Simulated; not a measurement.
**Band gap of BaSrCeSnO6 (F-43m) from density functionals to GW**

Aim: the gap of BaSrCeSnO6 (F-43m) at several levels of theory on one structure, with the time that each takes.

Calculated with an electronic-structure code; density functionals, hybrids and G0W0, plane waves, PAW.

In doubt: a part-filled 4f shell, where there is one, can sit in one of many states (step 5), so energies may not be the lowest and differences between runs may mislead; derivatives with an open 4f shell can jump between states (step 5), which bears on forces and vibrations.

## (1) Starting point

The structure is cubic, space group F-43m (No. 216). The conventional cell has a = 8.603 Å, b = 8.603 Å, c = 8.603 Å, α = 90.00°, β = 90.00°, γ = 90.00°. Nearest to Ba lie 12 O at 3.04 Å. Nearest to Sr lie 12 O at 3.04 Å. Nearest to Ce lie 6 O at 2.22 Å. Nearest to Sn lie 6 O at 2.08 Å. O has 1 Sn at 2.08 Å and 1 Ce at 2.22 Å and 2 Ba at 3.04 Å and 2 Sr at 3.04 Å nearest. Farther neighbours and most contacts between anions are not listed.

The cell and positions are those that the Materials Project relaxed with its own functionals (PBE, PBE+U or r2SCAN), kept fixed. Spin-orbit coupling is left out unless a step names it.

## (2) LDA on the 6×6×6 mesh

This step: DFT, LDA, plane waves, PAW; PAW set soft_1.

File input.yaml:

```yaml
crystal:
  lattice:
    - [0.0, 4.3014619, 4.3014619]
    - [4.3014619, 0.0, 4.3014619]
    - [4.3014619, 4.3014619, 0.0]
  atoms:
    - { symbol: Ba, position: [0.25, 0.25, 0.25] }
    - { symbol: Sr, position: [0.75, 0.75, 0.75] }
    - { symbol: Ce, position: [0.0, 0.0, 0.0] }
    - { symbol: Sn, position: [0.5, 0.5, 0.5] }
    - { symbol: O, position: [0.741921, 0.258079, 0.258079] }
    - { symbol: O, position: [0.258079, 0.741921, 0.741921] }
    - { symbol: O, position: [0.741921, 0.741921, 0.258079] }
    - { symbol: O, position: [0.258079, 0.258079, 0.741921] }
    - { symbol: O, position: [0.258079, 0.741921, 0.258079] }
    - { symbol: O, position: [0.741921, 0.258079, 0.741921] }
kpoints:
  mp_grid: { grid: [6, 6, 6] }
  band_path:
    path:
      - [0.0, 0.0, 0.0]
      - [-0.5, -0.5, 0.0]
      - [-0.375, -0.375, 0.25]
      - [-0.375, 0.0, 0.375]
      - [0.0, 0.0, 0.5]
      - [-0.5, -0.25, 0.25]
    npoints: 1
hamiltonian:
  xc: lda
  pseudopotentials: { kind: paw, paw: { folder: soft_1 }, xc_functional: pbe }
scf:
  occupations: { method: fixed }
  n_extra_bands: 7
output:
  eigenvalues: true
  forces: true
  stress: true
  write_density: true
  write_potential: true
  elf: true
  volumetric_format: npy
```

The run is started by

```sh
$ dft run input.yaml --threads 2 --pin off --max-ram 92160MiB --backend cuda --events-out ev --progress --plain --runs-dir out --devices 1 --max-vram 13GiB
```

Numbers of over 12 decimals in the logs are rounded to 6 here.

Output:

```text
scf.n_extra_bands = 7 over 41 filled bands (N_el = 82.0): the run solves 48 bands
GPUs: using 1 of 1 available (devices: 1).
Engine: dft, x86_64-unknown-linux-gnu
Pseudopotentials: kind: paw
Pseudopotential: Ba, paw, valence charge 10, recommended cutoff 420 eV (normal), soft_1/Ba.paw
Pseudopotential: Sr, paw, valence charge 10, recommended cutoff 420 eV (normal), soft_1/Sr.paw
Pseudopotential: Ce, paw, valence charge 12, recommended cutoff 420 eV (normal), soft_1/Ce.paw
Pseudopotential: Sn, paw, valence charge 14, recommended cutoff 420 eV (normal), soft_1/Sn.paw
Pseudopotential: O, paw, valence charge 6, recommended cutoff 420 eV (normal), soft_1/O.paw
Functional definition: SPW92
  exchange = slater_x
  correlation = pw_c
device memory: the entry about to start is reckoned to put 3.2 GiB on a device that reports 41.3 GiB free (of which the cap on the GPU budget leaves the run 13.0 GiB)
GPU FFT provider: cuFFT
GPU libraries: cuBLAS 13.8.2, cuFFT 12.4.0, cuSOLVER 12.3.4
Crystal: 10 atoms, lattice volume = 159.176 Å³
Basis set: ecut = 420 eV, 3119 PW (Γ)
Bands: 48, of which v1, the nominal top of the filled ones, is band 41 counted from 1 (40 counted from 0)
Symmetry: 24 space group operations
Space group: F-43m (ITA 216), of the structure as read, at distance tolerance 5.4e-5 Å
k-points: 16 of 216 (time reversal used)
Non-local potential: Ba, projectors of the file, l = 0: 3, l = 1: 2, l = 2: 2, l = 3: 2
Non-local potential: Sr, projectors of the file, l = 0: 3, l = 1: 2, l = 2: 2
Non-local potential: Ce, projectors of the file, l = 0: 3, l = 1: 2, l = 2: 2, l = 3: 3
Non-local potential: Sn, projectors of the file, l = 0: 2, l = 1: 2, l = 2: 2, l = 3: 1
Non-local potential: O, projectors of the file, l = 0: 2, l = 1: 2, l = 2: 1
PAW form: soft (Blöchl's): semilocal exchange-correlation on the pseudo side does not see the compensation charge
PAW frozen core: Ba, regenerated for the run's functional, and the local potential with it (the file was generated under x = pbe(κ = 0.804, μ = 0.219515), c = pbe(β = 0.066725))
PAW frozen core: Sr, regenerated for the run's functional, and the local potential with it (the file was generated under x = pbe(κ = 0.804, μ = 0.219515), c = pbe(β = 0.066725))
PAW frozen core: Ce, regenerated for the run's functional, and the local potential with it (the file was generated under x = pbe(κ = 0.804, μ = 0.219515), c = pbe(β = 0.066725))
PAW frozen core: Sn, regenerated for the run's functional, and the local potential with it (the file was generated under x = pbe(κ = 0.804, μ = 0.219515), c = pbe(β = 0.066725))
PAW frozen core: O, regenerated for the run's functional, and the local potential with it (the file was generated under x = pbe(κ = 0.804, μ = 0.219515), c = pbe(β = 0.066725))
PAW one-centre angular grid: Ba, 194 points (default); XC on 64 Gauss nodes
PAW one-centre angular grid: Sr, 110 points (default); XC on 64 Gauss nodes
PAW one-centre angular grid: Ce, 590 points (default); XC on 64 Gauss nodes
PAW one-centre angular grid: Sn, 590 points (default); XC on 64 Gauss nodes
PAW one-centre angular grid: O, 110 points (default); XC on 64 Gauss nodes
Initial density: superposition of atomic densities (chi_scale 0.1, normalization cell, long waves kept (reshape's long-wave potential 0.01 eV rms))
Initial wavefunctions: pseudopotential atomic-orbital guess
GPU buffer pool allocated for 91125 grid points (all kernels)
GPU transforms: local potential and band sums: pruned to the plane-wave sphere, on 45×45×45
Functional: x = slater, c = lda
SCF iter   1: F=—  HF=-24850.465488 eV  |F-HF|=—  |Δ(HF+E_count)|=         —  Δρ=1.68e-1  dr2=8.27e1  ethr=3.10e-3  ⟨swp⟩=5.2  Hψ=2969  notcnv=0  defer=38
preconditioner: auto → Resta (q_TF=auto, 2.443 Å⁻¹)  ε∞=7.6  [insulator: Δε(μ)=0.000 eV  Ē_g=9.962 eV  n_scr=50 (ndim 8)  ℏωp=25.7 eV  f_vac=0.000  ε∞_Penn≈7.6]
SCF iter   2: F=—  HF=-24856.508732 eV  |F-HF|=—  |Δ(HF+E_count)|=    6.04e0  Δρ=1.34e-1  dr2=3.05e1  ethr=3.10e-3  ⟨swp⟩=7.9  Hψ=3164  notcnv=0  defer=72
SCF iter   3: F=—  HF=-24848.490181 eV  |F-HF|=—  |Δ(HF+E_count)|=    8.02e0  Δρ=7.46e-2  dr2=9.81e0  ethr=3.10e-3  ⟨swp⟩=4.6  Hψ=1774  notcnv=0  defer=74
SCF iter   4: F=—  HF=-24845.452825 eV  |F-HF|=—  |Δ(HF+E_count)|=    3.04e0  Δρ=2.91e-2  dr2=2.85e0  ethr=3.10e-3  ⟨swp⟩=4.4  Hψ=2008  notcnv=0  defer=44
SCF iter   5: F=—  HF=-24845.924226 eV  |F-HF|=—  |Δ(HF+E_count)|=   4.71e-1  Δρ=7.64e-2  dr2=1.40e1  ethr=3.10e-3  ⟨swp⟩=2.1  Hψ=1125  notcnv=0  defer=35  recentre
SCF iter   6: F=—  HF=-24845.760473 eV  |F-HF|=—  |Δ(HF+E_count)|=   1.64e-1  Δρ=3.71e-2  dr2=2.97e0  ethr=3.10e-3  ⟨swp⟩=5.5  Hψ=2017  notcnv=0  defer=47
SCF iter   7: F=—  HF=-24845.374756 eV  |F-HF|=—  |Δ(HF+E_count)|=   3.86e-1  Δρ=2.73e-2  dr2=1.66e0  ethr=3.10e-3  ⟨swp⟩=3.2  Hψ=1079  notcnv=0  defer=40
SCF iter   8: F=—  HF=-24845.101556 eV  |F-HF|=—  |Δ(HF+E_count)|=   2.73e-1  Δρ=1.22e-2  dr2=3.37e-1  ethr=2.03e-3  ⟨swp⟩=3.1  Hψ=1123  notcnv=0  defer=47
SCF iter   9: F=—  HF=-24845.056273 eV  |F-HF|=—  |Δ(HF+E_count)|=   4.53e-2  Δρ=3.78e-3  dr2=3.30e-2  ethr=4.11e-4  ⟨swp⟩=2.8  Hψ=972  notcnv=0  defer=55
SCF iter  10: F=—  HF=-24845.052847 eV  |F-HF|=—  |Δ(HF+E_count)|=   3.43e-3  Δρ=1.32e-3  dr2=3.98e-3  ethr=4.02e-5  ⟨swp⟩=2.8  Hψ=920  notcnv=0  defer=62
SCF iter  11: F=—  HF=-24845.052415 eV  |F-HF|=—  |Δ(HF+E_count)|=   4.32e-4  Δρ=1.29e-4  dr2=3.81e-5  ethr=4.85e-6  ⟨swp⟩=2.9  Hψ=1096  notcnv=0  defer=66
SCF iter  12: F=—  HF=-24845.052486 eV  |F-HF|=—  |Δ(HF+E_count)|=   7.14e-5  Δρ=4.09e-5  dr2=4.14e-6  ethr=4.64e-8  ⟨swp⟩=2.0  Hψ=1195  notcnv=0  defer=59
SCF iter  13: F=—  HF=-24845.052486 eV  |F-HF|=—  |Δ(HF+E_count)|=   2.53e-7  Δρ=2.87e-5  dr2=1.97e-6  ethr=5.05e-9  ⟨swp⟩=2.1  Hψ=1361  notcnv=0  defer=73
SCF iter  14: F=—  HF=-24845.052486 eV  |F-HF|=—  |Δ(HF+E_count)|=   2.04e-7  Δρ=1.28e-5  dr2=3.93e-7  ethr=2.40e-9  ⟨swp⟩=1.9  Hψ=791  notcnv=0  defer=65
SCF iter  15: F=-24845.052486 eV  HF=-24845.052486 eV  |F-HF|=2.17e-8  |Δ(HF+E_count)|=   4.59e-8  Δρ=2.94e-6  dr2=2.08e-8  ethr=1.22e-10  ⟨swp⟩=20.2  Hψ=7171  notcnv=0
SCF 1 converged in 15 iterations: F = -24845.052486 eV  dr2 = 2.08e-8
[...]
device memory: the entry about to start is reckoned to put 2.3 GiB on a device that reports 39.1 GiB free (of which the cap on the GPU budget leaves the run 13.0 GiB)
NSCF: frozen V_eff on 6 k-points
SCF converged after 15 iterations
Free energy (F): -24845.052486 eV
Harris-Foulkes:  -24845.052486 eV  (|F-HF|=2.17e-8)
Internal energy: -24845.052486 eV  (E = F + TS)
E sigma→0 (E₀):  -24845.052486 eV
Fermi energy:    8.206672 eV
--- Per-component energies (eV) ---
  E_band       = -198.252749
  E_kinetic    = 1803.473804
  E_local      = -4552.085298  (includes V_loc(G=0)·N_el)
  E_nonlocal   = 909.512948
  E_hartree    = 1746.241014
  E_xc         = -1065.118220
  E_vxc        = -1082.966998  (∫ρ·V_xc dr)
  E_paw        = -18154.055280  (= ΣΔE_a)
  E_vpaw       = -768.676415  (= ΣTr[D̂ρ^β])
  E_aug_tail   = 0.004997  (compensation charges beyond the density's cutoff)
  E_ewald      = -5535.044051
  E_core_change = 2.017601  (= ΣΔE_core)
  E_smearing   = -0.000000  (= −TS)
  E_closure    = -0.000000  (closes the sum)
  Σ components = -24845.052486   (vs F -24845.052486, Δ=0.00e0)
--- Forces (eV/Å), atoms counted from 1 ---
  atom   1  Ba     0.00000000    -0.00000000     0.00000000
  atom   2  Sr    -0.00000000    -0.00000000     0.00000000
  atom   3  Ce    -0.00000000    -0.00000000     0.00000000
  atom   4  Sn    -0.00000000     0.00000000    -0.00000000
  atom   5  O      0.06508646    -0.00000000     0.00000000
  atom   6  O     -0.06508646     0.00000000    -0.00000000
  atom   7  O     -0.00000000     0.00000000    -0.06508646
  atom   8  O      0.00000000    -0.00000000     0.06508646
  atom   9  O      0.00000000     0.06508646    -0.00000000
  atom  10  O     -0.00000000    -0.06508646     0.00000000
  max |Σ_I F_I| component: 1.97e-17 eV/Å
--- Stress (GPa, compression-positive) ---
       -8.656803      -0.000000      -0.000000
       -0.000000      -8.656803       0.000000
       -0.000000       0.000000      -8.656803
  P = ⅓ Tr σ = -8.6568 GPa (-86.568 kbar)
--- Band table (eV; the first three rows and the last of 16) ---
  k-point 0: bands = [... 37 lower, 7.3604, 8.2067, 8.2067, 8.2067, 10.4224, 10.7353, 10.7353, 10.7353, ... 3 higher]
  k-point 1: bands = [... 37 lower, 7.3877, 8.1043, 8.1043, 8.1254, 10.4252, 10.7210, 10.7210, 10.7497, ... 3 higher]
  k-point 2: bands = [... 37 lower, 7.5366, 7.9165, 7.9864, 7.9864, 10.4277, 10.6991, 10.6991, 10.7711, ... 3 higher]
  k-point 15: bands = [... 37 lower, 7.3677, 7.5051, 7.7226, 8.0559, 10.4338, 10.6846, 10.6988, 10.7245, ... 3 higher]
```

Run time: 7.8 s. Hardware: 1 × NVIDIA H100 80GB HBM3 (shared by 6 runs) with 2 threads of AMD EPYC 7R13 (Zen 3), shared host; peak memory 1 GiB.

The column dr2 measures how far the density is from self-consistency, as an energy; F and HF (Harris–Foulkes) agree once it is small.

Numbers from this step:

```yaml
pressure: -8.657 GPa
gap: 2.216 eV
valence_top_at: Γ
conduction_bottom_at: Γ
least_direct_gap: 2.216 eV
```

The gap is direct, at Γ. The pressure of -9 GPa says that this functional would shrink the cell; it is kept.

## (3) PBEsol on the 6×6×6 mesh

This step: DFT, PBEsol, plane waves, PAW; PAW set soft_1.

Edit input.yaml of step 2 so:

```diff
@@ -28,3 +28,3 @@
 hamiltonian:
-  xc: lda
+  xc: pbesol
   pseudopotentials: { kind: paw, paw: { folder: soft_1 }, xc_functional: pbe }
```

Output:

```text
[...]
GPUs: using 1 of 1 available (devices: 1).
[...]
GPU FFT provider: cuFFT
GPU libraries: cuBLAS 13.8.2, cuFFT 12.4.0, cuSOLVER 12.3.4
Crystal: 10 atoms, lattice volume = 159.176 Å³
Basis set: ecut = 420 eV, 3119 PW (Γ), exchange–correlation on 90×90×90 points (8 copies of the dense FFT grid, shifted against one another)
Bands: 48, of which v1, the nominal top of the filled ones, is band 41 counted from 1 (40 counted from 0)
Symmetry: 24 space group operations
[...]
k-points: 16 of 216 (time reversal used)
[...]
GPU buffer pool allocated for 91125 grid points (all kernels)
[...]
SCF iter   1: F=—  HF=-25171.744261 eV  |F-HF|=—  |Δ(HF+E_count)|=         —  Δρ=1.49e-1  dr2=6.63e1  ethr=3.10e-3  ⟨swp⟩=5.2  Hψ=2950  notcnv=0  defer=41
[...]
atom   5  O     -0.00836146    -0.00000000    -0.00000000
  atom   6  O      0.00836146     0.00000000    -0.00000000
  atom   7  O     -0.00000000     0.00000000     0.00836146
  atom   8  O      0.00000000    -0.00000000    -0.00836146
  atom   9  O      0.00000000    -0.00836146    -0.00000000
  atom  10  O     -0.00000000     0.00836146     0.00000000
  max |Σ_I F_I| component: 1.10e-17 eV/Å
--- Stress (GPa, compression-positive) ---
       -5.086429       0.000000      -0.000000
        0.000000      -5.086429       0.000000
       -0.000000       0.000000      -5.086429
  P = ⅓ Tr σ = -5.0864 GPa (-50.864 kbar)
--- Band table (eV; the first three rows and the last of 16) ---
  k-point 0: bands = [... 37 lower, 7.6043, 8.4467, 8.4467, 8.4467, 10.6973, 11.0140, 11.0140, 11.0140, ... 3 higher]
  k-point 1: bands = [... 37 lower, 7.6324, 8.3453, 8.3453, 8.3658, 10.6998, 10.9997, 10.9997, 11.0283, ... 3 higher]
  k-point 2: bands = [... 37 lower, 7.7804, 8.1573, 8.2294, 8.2294, 10.7019, 10.9780, 10.9780, 11.0531, ... 3 higher]
  k-point 15: bands = [... 37 lower, 7.6138, 7.7474, 7.9672, 8.2970, 10.7075, 10.9633, 10.9774, 11.0035, ... 3 higher]
[key lines of the parts left out:]
SCF converged after 16 iterations
Free energy (F): -25166.815065 eV
Fermi energy:    8.446731 eV
```

Wall time 11 s (1 × NVIDIA H100 80GB HBM3 (shared by 6 runs) with 2 threads); peak memory 1 GiB; 9.3 s of CPU time.

Numbers from this step:

- pressure: -5.086 GPa
- gap: 2.251 eV
- valence top at: Γ
- conduction bottom at: Γ
- least direct gap: 2.251 eV

The gap stands +0.03 eV against LDA.

## (4) PBE on the 6×6×6 mesh

This step: DFT, PBE, plane waves, PAW; PAW set soft_1.

input.yaml, the sections that differ from step 3:

```yaml
kpoints:
  mp_grid: { grid: [6, 6, 6] }
  band_path:
    path:
      - [[0.0, 0.0, 0.0], [-0.5, -0.5, 0.0], [-0.375, -0.375, 0.25]]
      - [[-0.375, 0.0, 0.375], [0.0, 0.0, 0.0], [0.0, 0.0, 0.5], [-0.5, -0.25, 0.25], [-0.5, -0.5, 0.0]]
    npoints: 10
hamiltonian:
  xc: pbe
  pseudopotentials: { kind: paw, paw: { folder: soft_1 } }
scf:
  occupations: { method: fermi_dirac, width: 0.02 }
  n_extra_bands: 7
# crystal, output: as in step 3
```

Output:

```text
[...]
GPUs: using 1 of 1 available (devices: 1).
[...]
GPU FFT provider: cuFFT
GPU libraries: cuBLAS 13.8.2, cuFFT 12.4.0, cuSOLVER 12.3.4
Crystal: 10 atoms, lattice volume = 159.176 Å³
Basis set: ecut = 420 eV, 3119 PW (Γ), exchange–correlation on 90×90×90 points (8 copies of the dense FFT grid, shifted against one another)
[...]
k-point 0: bands = [... 37 lower, 7.7701, 8.6009, 8.6009, 8.6009, 10.8565, 11.1745, 11.1745, 11.1745, ... 3 higher]
  k-point 1: bands = [... 37 lower, 7.7977, 8.5020, 8.5020, 8.5214, 10.8586, 11.1608, 11.1608, 11.1883, ... 3 higher]
  k-point 2: bands = [... 37 lower, 7.9444, 8.3165, 8.3881, 8.3881, 10.8603, 11.1397, 11.1397, 11.2149, ... 3 higher]
  k-point 15: bands = [... 37 lower, 7.7847, 7.9128, 8.1329, 8.4541, 10.8653, 11.1255, 11.1392, 11.1644, ... 3 higher]
[key lines of the parts left out:]
SCF converged after 10 iterations
Free energy (F): -25510.358613 eV
Fermi energy:    9.699138 eV
P = ⅓ Tr σ = -0.5533 GPa (-5.533 kbar)
```

Elapsed: 9 s, on 1 × NVIDIA H100 80GB HBM3 (shared by 6 runs) with 2 threads; peak memory 1 GiB; 11 s of CPU time.

Numbers from this step:

* pressure: -0.5533 GPa
* gap: 2.256 eV
* valence top at: Γ
* conduction bottom at: Γ
* least direct gap: 2.256 eV

The gap stands +0.04 eV against LDA.

## (5) PBE+SOC on the 6×6×6 mesh

The many-body steps leave out spin-orbit coupling, so its effect is taken from a two-component run, with twice the bands.

This step: DFT, PBE with spin-orbit coupling, plane waves, PAW; PAW set soft_1.

input.yaml, the sections that differ from step 4:

```yaml
kpoints:
  mp_grid: { grid: [6, 6, 6] }
  band_path:
    path:
      - [0.0, 0.0, 0.0]
      - [-0.5, -0.5, 0.0]
      - [-0.375, -0.375, 0.25]
      - [-0.375, 0.0, 0.375]
      - [0.0, 0.0, 0.5]
      - [-0.5, -0.25, 0.25]
    npoints: 1
hamiltonian:
  xc: pbe
  pseudopotentials: { kind: paw_fr, paw: { folder: soft_1 } }
scf:
  occupations: { method: fixed }
  n_extra_bands: 14
magnetization:
  noncollinear: true
  spin_orbit: true
# crystal, output: as in step 4
```

Output:

```text
[...]
GPUs: using 1 of 1 available (devices: 1).
[...]
non-collinear run that drives no moment, with spin-orbit: no starting moment large enough to seed its density (crystal.atoms[].spin), no starting occupations that ask for one, no magnetisation constraint and no magnetic field, so the semilocal B_xc is pinned to zero
[...]
k-point 1: bands = [... 78 lower, 8.5113, 8.5115, 8.5167, 8.5167, 10.8011, 10.8011, 11.1440, 11.1440, ... 10 higher]
  k-point 2: bands = [... 78 lower, 8.3224, 8.3224, 8.4542, 8.4543, 10.8009, 10.8009, 11.0894, 11.0894, ... 10 higher]
  k-point 15: bands = [... 78 lower, 8.1389, 8.1422, 8.4484, 8.4547, 10.7980, 10.8026, 11.0607, 11.0616, ... 10 higher]
[key lines of the parts left out:]
SCF converged after 15 iterations
Magnetization: |M| = 0.0000 μB,  M = (+0.0000, +0.0000, +0.0000) μB
Free energy (F): -25523.780691 eV
Fermi energy:    8.600166 eV
P = ⅓ Tr σ = -0.5998 GPa (-5.998 kbar)
```

Run time: 10 s. Hardware: 1 × NVIDIA H100 80GB HBM3 (shared by 6 runs) with 2 threads; peak memory 1.3 GiB; 16 s of CPU time.

Numbers from this step:

```
pressure             : -0.5998 GPa
gap                  : 2.197 eV
valence top at       : Γ
conduction bottom at : X
least direct gap     : 2.200 eV
```

The gap stands −0.06 eV against PBE, and the conduction bottom moves to (-0.500, -0.500, 0.000).

## (6) r2SCAN on the 6×6×6 mesh

r2SCAN sits between gradient functionals and hybrids in what it does to gaps, at little more than semilocal cost.

This step: DFT, r2SCAN, plane waves, PAW; PAW set soft_1.

Edit input.yaml of step 5 so:

```diff
@@ -28,10 +28,7 @@
 hamiltonian:
-  xc: pbe
-  pseudopotentials: { kind: paw_fr, paw: { folder: soft_1 } }
+  xc: r2scan
+  pseudopotentials: { kind: paw, paw: { folder: soft_1 } }
 scf:
   occupations: { method: fixed }
-  n_extra_bands: 14
-magnetization:
-  noncollinear: true
-  spin_orbit: true
+  n_extra_bands: 7
 output:
```

Output:

```text
[...]
GPUs: using 1 of 1 available (devices: 1).
[...]
GPU FFT provider: cuFFT
GPU libraries: cuBLAS 13.8.2, cuFFT 12.4.0, cuSOLVER 12.3.4
Crystal: 10 atoms, lattice volume = 159.176 Å³
Basis set: ecut = 500 eV, 4015 PW (Γ), exchange–correlation on 180×180×180 points (64 copies of the dense FFT grid, shifted against one another)
[...]
k-point 0: bands = [... 37 lower, 7.4442, 8.2755, 8.2755, 8.2755, 10.8343, 11.1837, 11.1837, 11.1837, ... 3 higher]
  k-point 1: bands = [... 37 lower, 7.4772, 8.1782, 8.1782, 8.1949, 10.8358, 11.1714, 11.1714, 11.1967, ... 3 higher]
  k-point 2: bands = [... 37 lower, 7.6351, 7.9862, 8.0743, 8.0743, 10.8369, 11.1520, 11.1520, 11.2218, ... 3 higher]
  k-point 15: bands = [... 37 lower, 7.4626, 7.5985, 7.8120, 8.1297, 10.8407, 11.1386, 11.1512, 11.1755, ... 3 higher]
[key lines of the parts left out:]
SCF converged after 11 iterations
Free energy (F): -25573.307984 eV
Fermi energy:    8.275531 eV
P = ⅓ Tr σ = -3.9243 GPa (-39.243 kbar)
```

Elapsed: 14 s, on 1 × NVIDIA H100 80GB HBM3 (shared by 6 runs) with 2 threads; peak memory 1.3 GiB; 21 s of CPU time.

Numbers from this step:

* pressure: -3.924 GPa
* gap: 2.559 eV
* valence top at: Γ
* conduction bottom at: Γ
* least direct gap: 2.559 eV

The gap stands +0.34 eV against LDA.

[end of part 1 of 2]

[Paths, hosts, dates, memory and timing lines, banners, echoed tables and standing remarks are left out of the program output.]

[Logs are printed without paths, hosts, clocks, repeated set-up lines and the standing remarks that a program may print on its own settings, such as how far it seeks lower states.]

[Runs of the session that timed out or met a known fault of the program may be left out.]

[Cells called generated may have been cut or substituted from an entry of the Crystallography Open Database or the Materials Project.]

[Hosts, paths, dates, database ids (printed as entryN), source tags and the programs' standing remarks are cut or masked in the printed files.]
